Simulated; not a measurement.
# Changed inputs in constrained RPA: AgBr (F-43m)

Wanted: the sensitivity and cost of U and J for AgBr (F-43m).

Program: an electronic-structure code. Level of theory: constrained RPA on LDA, plane waves, PAW. Results are calculated unless marked as measured.

Most raw output is cut from this account.

In doubt: RPA on norm-conserving files with a d shell is listed as unsure (step 8), so the values of those runs are not to be relied on.

## Step 1: The structure

Symmetry: F-43m, No. 216, cubic system. Conventional cell: a = 6.240 Å, b = 6.240 Å, c = 6.240 Å, α = 90.00°, β = 90.00°, γ = 90.00°. Nearest to Ag lie 4 Br at 2.70 Å. Br has 4 Ag at 2.70 Å nearest. Farther neighbours and most contacts between anions are not listed.

The cell and positions are those that the Materials Project relaxed with its own functionals (PBE, PBE+U or r2SCAN), kept fixed. This is not the form that AgBr usually takes at ambient conditions. The default PAW set here is soft_2. Its files were made with PBE.

## Step 2: Base: Ag d, bands v5 to v1, 6×6×6 mesh, medium accuracy

Constrained RPA screens the interaction with every transition except those inside the target bands, which a later many-body model would treat itself.

The input, input.yaml:

```yaml
crystal:
  lattice:
    - [-3.11989634, -3.11989634, 0.0]
    - [-3.11989634, 0.0, -3.11989634]
    - [0.0, -3.11989634, -3.11989634]
  atoms:
    - { symbol: Ag, position: [0.0, 0.0, 0.0] }
    - { symbol: Br, position: [0.75, 0.75, 0.75] }
kpoints:
  mp_grid: { grid: [6, 6, 6] }
hamiltonian:
  xc: lda
scf:
  occupations: { method: gaussian, width: 0.08 }
  n_extra_bands: 19
  max_iter: 150
output:
  crpa:
    kmesh: [6, 6, 6]
    target_bands: [v5, v1]
    projections: [{ species: Ag, l: d, shell: 4 }]
  local_orbitals:
    kmesh: [6, 6, 6]
    orbitals: [{ species: Ag, l: d, shell: 4 }]
    window: { bands: [v5, v1] }
    seedname: lo
```

Run with:

```console
$ dft run input.yaml --threads 4 --pin off --max-ram 9216MiB --backend cpu --events-out ev --progress --plain --runs-dir out
```

The job ended after 6.6 min (4 threads of Arm Neoverse V1, shared host; peak memory 0.62 GiB).

This step gave:

```
U                                                 : 4.177 eV
U prime (inter-orbital)                           : 3.452 eV
J                                                 : 0.3502 eV
bare V                                            : 13.29 eV
bare J                                            : 0.4845 eV
stated bound on U                                 : 0.003606 eV
U over bare V                                     : 0.3142
electrons in the window                           : 10
head of the constrained inverse dielectric matrix : 0.1671
least eigenvalue of the projection's overlap      : 0.4243
target functions                                  : 5
bands in the sums                                 : 26
r.m.s. miss of the model bands                    : 0.008169 eV
width of the target bands                         : 2.542 eV
weight of the projected orbitals in the window    : 0.7508
```

On the Ag d shell, screening brings the on-site interaction from 13.3 eV down to U = 4.18 eV.

## Step 3: Changed: 4×4×4 mesh

input.yaml, the sections that differ from step 2:

```yaml
output:
  crpa:
    kmesh: [4, 4, 4]
    target_bands: [v5, v1]
    projections: [{ species: Ag, l: d, shell: 4 }]
# crystal, kpoints, hamiltonian, scf: as in step 2
```

The job ended after 58 s (4 threads; peak memory 0.51 GiB).

Numbers from this step:

| Property | Result |
| --- | --- |
| U | 4.017 eV |
| U prime (inter-orbital) | 3.292 eV |
| J | 0.3502 eV |
| bare V | 13.33 eV |
| bare J | 0.4839 eV |
| stated bound on U | 0.003512 eV |
| U over bare V | 0.3014 |
| electrons in the window | 10 |
| head of the constrained inverse dielectric matrix | 0.1057 |
| least eigenvalue of the projection's overlap | 0.4243 |
| target functions | 5 |
| bands in the sums | 26 |
| width of the target bands | 2.542 eV |
| weight of the projected orbitals in the window | 0.7508 |

On the Ag d shell, screening brings the on-site interaction from 13.3 eV down to U = 4.02 eV.

## Step 4: Changed: 2×2×2 mesh

Changes to input.yaml since step 3:

```diff
@@ -18,3 +18,3 @@
   crpa:
-    kmesh: [4, 4, 4]
+    kmesh: [2, 2, 2]
     target_bands: [v5, v1]
```

Run time: 5.3 s. Hardware: 4 threads; peak memory 0.46 GiB.

Numbers from this step:

```
U                                                 : 3.377 eV
U prime (inter-orbital)                           : 2.654 eV
J                                                 : 0.3517 eV
bare V                                            : 13.70 eV
bare J                                            : 0.4836 eV
stated bound on U                                 : 0.003313 eV
U over bare V                                     : 0.2464
electrons in the window                           : 10
head of the constrained inverse dielectric matrix : 0.02371
least eigenvalue of the projection's overlap      : 0.4243
target functions                                  : 5
bands in the sums                                 : 26
width of the target bands                         : 2.542 eV
weight of the projected orbitals in the window    : 0.7508
```

On the Ag d shell, screening brings the on-site interaction from 13.7 eV down to U = 3.38 eV.

## Step 5: Changed: accuracy high

Changes to input.yaml since step 4:

```diff
@@ -18,4 +18,5 @@
   crpa:
-    kmesh: [2, 2, 2]
+    kmesh: [6, 6, 6]
     target_bands: [v5, v1]
     projections: [{ species: Ag, l: d, shell: 4 }]
+    accuracy: high
```

The job ended after 7 min (4 threads; peak memory 0.7 GiB).

Numbers from this step:

```
U                                                 : 4.177 eV
U prime (inter-orbital)                           : 3.452 eV
J                                                 : 0.3502 eV
bare V                                            : 13.29 eV
bare J                                            : 0.4845 eV
stated bound on U                                 : 5.99e-4 eV
U over bare V                                     : 0.3142
electrons in the window                           : 10
head of the constrained inverse dielectric matrix : 0.1671
least eigenvalue of the projection's overlap      : 0.4243
target functions                                  : 5
bands in the sums                                 : 26
width of the target bands                         : 2.542 eV
weight of the projected orbitals in the window    : 0.7508
```

On the Ag d shell, screening brings the on-site interaction from 13.3 eV down to U = 4.18 eV.

## Step 6: Changed: smooth pair densities

Changes to input.yaml since step 5:

```diff
@@ -21,2 +21,2 @@
     projections: [{ species: Ag, l: d, shell: 4 }]
-    accuracy: high
+    pair_densities: pseudo
```

Run time: 6.3 min. Hardware: 4 threads; peak memory 0.56 GiB.

This step gave:

- U: 4.212 eV
- U prime (inter-orbital): 3.447 eV
- J: 0.3706 eV
- bare V: 13.29 eV
- bare J: 0.4845 eV
- stated bound on U: 0.001521 eV
- U over bare V: 0.3169
- electrons in the window: 10
- head of the constrained inverse dielectric matrix: 0.1674
- least eigenvalue of the projection's overlap: 0.4243
- target functions: 5
- bands in the sums: 26
- width of the target bands: 2.542 eV
- weight of the projected orbitals in the window: 0.7508

On the Ag d shell, screening brings the on-site interaction from 13.3 eV down to U = 4.21 eV.

## Step 7: Changed: a keyword of another program

Changes to input.yaml since step 6:

```diff
@@ -21,2 +21,2 @@
     projections: [{ species: Ag, l: d, shell: 4 }]
-    pair_densities: pseudo
+    LDISENTANGLED: 1
```

Run time: 0.02 s. Hardware: 4 threads; peak memory 0.023 GiB.

The program refused the input before any cycle.

The program's message: “Error: YAML parse error: error: line 22 column 5: unknown field `LDISENTANGLED`, expected one of accuracy, bounded_pairs, pair_densities, n_empty_bands, n_guard_bands, ecut_chi, kmesh, target_bands, p …”

The fault put into this input: a keyword of another program.

## Step 8: Changed: potentials

This step: constrained RPA on LDA, plane waves, norm-conserving pseudopotentials.

Changes to input.yaml since step 7:

```diff
@@ -12,2 +12,3 @@
   xc: lda
+  pseudopotentials: { kind: nc }
 scf:
@@ -21,2 +22 @@
     projections: [{ species: Ag, l: d, shell: 4 }]
-    LDISENTANGLED: 1
```

It took 23 min on 4 threads; peak memory 1.5 GiB.

Numbers from this step:

```yaml
u: 4.173 eV
u_prime_inter_orbital: 3.451 eV
j: 0.3483 eV
bare_v: 13.30 eV
bare_j: 0.4839 eV
stated_bound_on_u: 0.01495 eV
u_over_bare_v: 0.3138
electrons_in_the_window: 10
head_of_the_constrained_inverse_dielectric_matrix: 0.1671
least_eigenvalue_of_the_projection_s_overlap: 0.4218
target_functions: 5
bands_in_the_sums: 26
width_of_the_target_bands: 2.542 eV
weight_of_the_projected_orbitals_in_the_window: 0.7505
```

On the Ag d shell, screening brings the on-site interaction from 13.3 eV down to U = 4.17 eV.

## Step 9: Side by side

Times are wall times on 4 threads of Arm Neoverse V1, shared host, good to a factor of about two.

```csv
run,bare V (eV),U (eV),J (eV),bound on U (eV),width (eV),time
target window,13.29,4.177,0.350,0.0036,2.54,6.6 min
4×4×4 mesh,13.33,4.017,0.350,0.0035,2.54,58 s
2×2×2 mesh,13.70,3.377,0.352,0.0033,2.54,5.3 s
accuracy high,13.29,4.177,0.350,0.0006,2.54,7 min
smooth pair densities,13.29,4.212,0.371,0.0015,2.54,6.3 min
potentials,13.30,4.173,0.348,0.0149,2.54,23 min
```

## Step 10: Summary of results

| Property | Result |
| --- | --- |
| target window | U 4.18 eV, J 0.35 eV |
| 4×4×4 mesh | U 4.02 eV, J 0.35 eV |
| 2×2×2 mesh | U 3.38 eV, J 0.35 eV |
| accuracy high | U 4.18 eV, J 0.35 eV |
| smooth pair densities | U 4.21 eV, J 0.37 eV |
| potentials | U 4.17 eV, J 0.35 eV |

4×4×4 mesh moves U by −0.16 eV at 0.15 times the time. 2×2×2 mesh moves U by −0.80 eV at 0.013 times the time. Accuracy high moves U by +0.0003 eV (within the solver's bounds, for the mean over orbitals). Smooth pair densities moves U by +0.04 eV. Potentials moves U by −0.004 eV (within the solver's bounds, for the mean over orbitals) at 3.5 times the time. The printed bound covers the solver alone, not the mesh, and no denser mesh than the base was run. The parent state is non-magnetic and the interaction static (zero frequency); U depends on the window and the orbitals, so it belongs to this model alone.

[Paths, hosts, dates, memory and timing lines, banners, echoed tables and standing remarks are left out of the program output.]

[Logs are printed without paths, hosts, clocks, repeated set-up lines and the standing remarks that a program may print on its own settings, such as how far it seeks lower states.]

[Runs of the session that timed out or met a known fault of the program may be left out.]

[Hosts, paths, dates, database ids (printed as entryN), source tags and the programs' standing remarks are cut or masked in the printed files.]
